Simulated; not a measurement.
Entries from a set of simulations; values are calculated unless marked as measured.

```xyz
8
Lattice="2.131 -12.592 0.000 2.131 12.592 0.000 0.000 0.000 4.267" Properties=species:S:1:pos:R:3 pbc="T T T" subject="λ, α²F and ρ(T) of ErTe3 (Cmcm)" method="DFT PBEsol, scalar-relativistic, plane waves, PAW, the trivalent lanthanide norm-conserving with 4f in the core; PAW set nc+soft_1" program="unnamed code" settings_of_one_run="cutoff 761.919 eV, 4×4×4 k-mesh, Methfessel-Paxton occupations, smearing width 0.2 eV, 8×8×8 scattering mesh, electron occupations off, 2×2×2 q-mesh, PAW set nc+soft 1" cost="5 runs, 1.9 h in all on 8 threads of Arm Neoverse V1, shared host (the runs of this entry)" notes="The files freeze the 4f shell of Er into the core, so its moment is left out. The program’s warnings: mixed PAW set and phonon interpolation lacks quadrupole term. The crystal may be a metal at this level alone. The resistivity is not converged: the component that moves most changes by 37 % between the two finest meshes at 300 K. This may be a metal at this level alone: the functional, the spin order or a missing U can close a gap that the real material has. In the run quoted no mode is imaginary at the wavevectors of the 2×2×2 mesh; wavevectors off that mesh are interpolated. Only scattering by harmonic phonons counts; impurities, grain boundaries and thermal expansion are left out." run="PBEsol, q 2×2×2, k 4×4×4, scattering 8×8×8" coupling_constant_lambda="0.279" log_mean_phonon_energy_omega_log="12.2 meV" states_at_the_fermi_level="1.01 states/eV/spin/cell" resistivity_at_300_k="9.73, 1004, 9.51 μΩ cm (xx, yy, zz)" drude_plasma_energy="6.32, 0.549, 6.40 eV (xx, yy, zz)" resistivity_times_mean_free_path="15.0, 1078, 14.7 × 10⁻¹⁶ Ω m² (xx, yy, zz)" hall_coefficient_at_300_k="-100, -0.24, -174 (field along x, y, z) × 10⁻¹¹ m³/C" change_between_its_two_finest_scattering_meshes="λ 20 %, resistivity at 300 K 37 %" time_of_that_run="51 min"
Er    2.131   -4.273    3.200
Er    2.131    4.273    1.067
Te    2.131   -7.393    3.200
Te    2.131    7.393    1.067
Te    2.131   10.733    3.200
Te    2.131  -10.733    1.067
Te    2.131   -1.854    1.067
Te    2.131    1.854    3.200
```

[Logs are printed without paths, hosts, clocks, repeated set-up lines and the standing remarks that a program may print on its own settings, such as how far it seeks lower states.]

[Hosts, paths, dates, database ids (printed as entryN), source tags and the programs' standing remarks are cut or masked in the printed files.]
